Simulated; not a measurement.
# Magnetic state of KNiF3 from several starts, part 2 of 2

A self-consistent run ends on one state, which hangs on the start. Several orders of KNiF3 are therefore started and their energies compared.

Plane-wave spin-polarised DFT; first run at PBEsol with U = 6 eV on Ni d; each input names its own settings.

So far, largest site moment (μB): step 2 (order 1, typed as ferro +) 1.76; step 3 (order 2, typed as antiferro q=(1/2,1/2,1/2) +−) 1.72; step 4 (order 3, typed as antiferro q=(0,0,1/2) +−) 1.75.

The database entry behind the starting cell differs from later determinations by our own check (about 0.35 % short), so it need not match the best structure at ambient conditions.

## (5) Run 4 (antiferro q=(0,1/2,1/2) +−)

Level of this step: PBEsol with U = 6 eV on Ni d; plane-wave spin-polarised DFT, collinear, PAW, self-consistent single point; PAW set soft_1.

A self-consistent run from these starting moments shows which magnetic state they lead to.

The shells start from the occupation matrices of the lowest run so far, in the hope that the orders share one orbital state.

The cell is doubled to 10 atoms to hold this order.

This run holds the same structure in another cell (b 4.000 → 8.000 Å, c 8.000 → 5.657 Å, α 90.0 → 45.0°).

The input, input.yaml:

```yaml
crystal:
  lattice:
    - [4.0, 0.0, 0.0]
    - [0.0, 8.0, 0.0]
    - [0.0, 4.0, 4.0]
  atoms:
    - { symbol: K, position: [0.0, 0.0, 0.0] }
    - { symbol: K, position: [0.0, 0.5, 0.0] }
    - { symbol: Ni, position: [0.5, 0.0, 0.5], spin: 2.0 }
    - { symbol: Ni, position: [0.5, 0.5, 0.5], spin: -2.0 }
    - { symbol: F, position: [0.5, 0.25, 0.0] }
    - { symbol: F, position: [0.5, 0.75, 0.0] }
    - { symbol: F, position: [0.0, 0.0, 0.5] }
    - { symbol: F, position: [0.0, 0.5, 0.5] }
    - { symbol: F, position: [0.5, 0.75, 0.5] }
    - { symbol: F, position: [0.5, 0.25, 0.5] }
magnetization:
  spin_polarized: true
kpoints:
  mp_grid: { grid: [8, 4, 8] }
hamiltonian:
  xc: pbesol
  hubbard:
    occupation_matrices:
      a1_more:
        matrix:
          - [0.9956, 0.0, 0.0, 0.0, 0.0]
          - [0.0, 0.998, 0.0, 0.0, 0.0]
          - [0.0, 0.0, 0.998, 0.0, 0.0]
          - [0.0, 0.0, 0.0, 0.9956, 0.0]
          - [0.0, 0.0, 0.0, 0.0, 0.998]
      a1_less:
        matrix:
          - [0.1258, 0.0, 0.0, 0.0, 0.0]
          - [0.0, 0.998, 0.0, 0.0, 0.0]
          - [0.0, 0.0, 0.998, 0.0, 0.0]
          - [0.0, 0.0, 0.0, 0.1258, 0.0]
          - [0.0, 0.0, 0.0, 0.0, 0.998]
    sites:
      - { site: 2, l: d, u_eff: 6.0, starting_ns: [{ spin: up, occupation_matrix: a1_more }, { spin: down, occupation_matrix: a1_less }] }
      - { site: 3, l: d, u_eff: 6.0, starting_ns: [{ spin: up, occupation_matrix: a1_less }, { spin: down, occupation_matrix: a1_more }] }
    projectors: ortho-atomic
  pseudopotentials: { kind: paw, paw: { folder: soft_1 }, xc_functional: pbe }
scf:
  occupations: { method: fermi_dirac, width: 0.05 }
  lower_state_search: "off"
checkpoint:
  write: ground.run
  compress: false
  write_wavefunctions: false
  write_every: 100000
```

On the command line:

```console
$ dft run input.yaml --threads 4 --pin off --max-ram 8192MiB --backend cpu --events-out ev --progress --plain --runs-dir out
```

Numbers of over 12 decimals in the logs are rounded to 6 here.

What it wrote:

```text
[...]
Crystal: 10 atoms, lattice volume = 128.000 Å³
Basis set: ecut = 420 eV, 2497 PW (Γ)
Bands: 60, of which v1, the nominal top of the filled ones, is band 48 counted from 1 (47 counted from 0)
Symmetry: 16 space group operations
[...]
k-points: 45 of 256
[...]
Starting moments: Σ|m| = 4 μB on 2 of 10 sites
[...]
Free energy (F): -19447.788997 eV
[...]
Internal energy: -19447.788997 eV  (E = F + TS)
E sigma→0 (E₀):  -19447.788997 eV
Fermi energy:    6.754630 eV
[...]
--- Specified on-site occupations, and those of the state reported ---
  electrons in the specified blocks: 16.4616 specified, 16.4562 found
[...]
Occupation matrices written to <dir>
[key lines of the parts left out:]
SCF converged after 16 iterations
Magnetization: 0.0000 μB (48.0000 up, 48.0000 down)
```

The job ended after 6.9 s (4 threads of Intel Xeon Platinum 8488C (Sapphire Rapids), shared host; peak memory 0.91 GiB).

The run ends antiferromagnetic, with moments up to 1.73 μB, 10.1 meV an atom below the first run in free energy.

## (6) Order 5, typed as ferro +

An open shell under U can end in several orbital states, so this order is run again from the occupation matrices of the lowest run so far.

The input, input.yaml:

```yaml
crystal:
  lattice:
    - [4.0, 0.0, 0.0]
    - [0.0, 4.0, 0.0]
    - [0.0, 0.0, 4.0]
  atoms:
    - { symbol: K, position: [0.0, 0.0, 0.0] }
    - { symbol: Ni, position: [0.5, 0.5, 0.5], spin: 2.0 }
    - { symbol: F, position: [0.5, 0.5, 0.0] }
    - { symbol: F, position: [0.0, 0.5, 0.5] }
    - { symbol: F, position: [0.5, 0.0, 0.5] }
magnetization:
  spin_polarized: true
kpoints:
  mp_grid: { grid: [8, 8, 8] }
hamiltonian:
  xc: pbesol
  hubbard:
    occupation_matrices:
      a1_more:
        matrix:
          - [0.9956, 0.0, 0.0, 0.0, 0.0]
          - [0.0, 0.998, 0.0, 0.0, 0.0]
          - [0.0, 0.0, 0.998, 0.0, 0.0]
          - [0.0, 0.0, 0.0, 0.9956, 0.0]
          - [0.0, 0.0, 0.0, 0.0, 0.998]
      a1_less:
        matrix:
          - [0.1258, 0.0, 0.0, 0.0, 0.0]
          - [0.0, 0.998, 0.0, 0.0, 0.0]
          - [0.0, 0.0, 0.998, 0.0, 0.0]
          - [0.0, 0.0, 0.0, 0.1258, 0.0]
          - [0.0, 0.0, 0.0, 0.0, 0.998]
    sites:
      - { site: 1, l: d, u_eff: 6.0, starting_ns: [{ spin: up, occupation_matrix: a1_more }, { spin: down, occupation_matrix: a1_less }] }
    projectors: ortho-atomic
  pseudopotentials: { kind: paw, paw: { folder: soft_1 }, xc_functional: pbe }
scf:
  occupations: { method: fermi_dirac, width: 0.05 }
  lower_state_search: "off"
checkpoint:
  write: ground.run
  compress: false
  write_wavefunctions: false
  write_every: 100000
```

What it wrote:

```text
[...]
Crystal: 5 atoms, lattice volume = 64.000 Å³
Basis set: ecut = 420 eV, 1237 PW (Γ)
Bands: 30, of which v1, the nominal top of the filled ones, is band 24 counted from 1 (23 counted from 0)
Symmetry: 48 space group operations
[...]
k-points: 35 of 512
[...]
Starting moments: Σ|m| = 2 μB on 1 of 5 sites
[...]
Free energy (F): -9723.844113 eV
[...]
Internal energy: -9723.844113 eV  (E = F + TS)
E sigma→0 (E₀):  -9723.844113 eV
Fermi energy:    6.949784 eV
[...]
--- Specified on-site occupations, and those of the state reported ---
  electrons in the specified blocks: 8.2308 specified, 8.2107 found
[...]
Occupation matrices written to <dir>
[key lines of the parts left out:]
SCF converged after 13 iterations
Magnetization: 2.0000 μB (25.0000 up, 23.0000 down)
```

Elapsed: 2.1 s, on 4 threads; peak memory 0.47 GiB; 7.6 s of CPU time.

The run ends ferromagnetic, with moments up to 1.76 μB.

It ends on the same state as the earlier run of this order.

## (7) Ranking

Lowest of the starts tried; no proof of the ground state. Ranking, by row:

```
                 typed order        final state  order kept  energy over the lowest (meV an atom)  energy (meV a magnetic atom)  largest moment (μB)  net moment (μB a cell)  atoms
antiferro q=(1/2,1/2,1/2) +-  antiferromagnetic         yes                                     0                             0                 1.72                       0     10
  antiferro q=(0,1/2,1/2) +-  antiferromagnetic         yes                                 4.493                         22.46                1.732                       0     10
    antiferro q=(0,0,1/2) +-  antiferromagnetic         yes                                 9.308                         46.54                1.745                       0     10
                     ferro +      ferromagnetic         yes                                 14.57                         72.85                1.759                       2      5
```

## (8) Check by the couplings

Couplings from a run on the lowest state (constrained moments), for some of the shells:

```
 pair  distance (Å)  mean J (meV)  range within the shell (meV)
Ni–Ni          4.00         -5.87                             0
Ni–Ni          5.66       -0.0993                             0
Ni–Ni          6.93      -0.00281                             0
Ni–Ni          8.00        0.0682                             0
Ni–Ni          8.94       0.00104                             0
Ni–Ni          9.80        1.0e-5                             0
```

With E = −Σ J e·e over ordered pairs, summed pair by pair out to 11.31 Å, the orders cost (meV a magnetic atom):

```
                 typed order  self-consistent  from the couplings
antiferro q=(1/2,1/2,1/2) +-              0.0                 0.0
  antiferro q=(0,1/2,1/2) +-             22.5                21.9
    antiferro q=(0,0,1/2) +-             46.5                45.4
                     ferro +             72.8                70.5
```

## (9) Results

```
lowest state found                : antiferromagnetic (typed antiferro q=(1/2,1/2,1/2) +−)
largest site moment in that state : 1.72 μB
net moment a cell in that state   : 0 μB
next state                        : antiferromagnetic, 22.5 meV a magnetic atom higher
```

What this shows: Of the runs that finished, the antiferromagnetic state from the start «antiferro q=(1/2,1/2,1/2) +−» lies lowest, with moments up to 1.72 μB, 22 meV a magnetic atom below the next, another antiferromagnetic state. The moments on Ni change by no more than 3 % between the orders, so they keep their size. The couplings rank the orders as the self-consistent runs do; the largest miss is 2.37 meV, on an order at 72.8 meV.

Caveats: Only the starts of this study were tried; further patterns, canted and longer-period orders are not in the ranking. The cell is a database entry; whether it is the phase that this substance takes at low temperature was not checked, so the results belong to this structure alone. The program's own search for lower states was off in the run that this rests on.

[Logs and program files are shortened in this print: banners, set-up blocks, solver, clock and traceback lines can be left out without a mark of their own.]

[Logs are printed without paths, hosts, clocks, repeated set-up lines and the standing remarks that a program may print on its own settings, such as how far it seeks lower states.]

[Hosts, paths, dates, database ids (printed as entryN), source tags and the programs' standing remarks are cut or masked in the printed files.]

[Where a cell is said to come from a database of computed structures, the database is the Materials Project.]
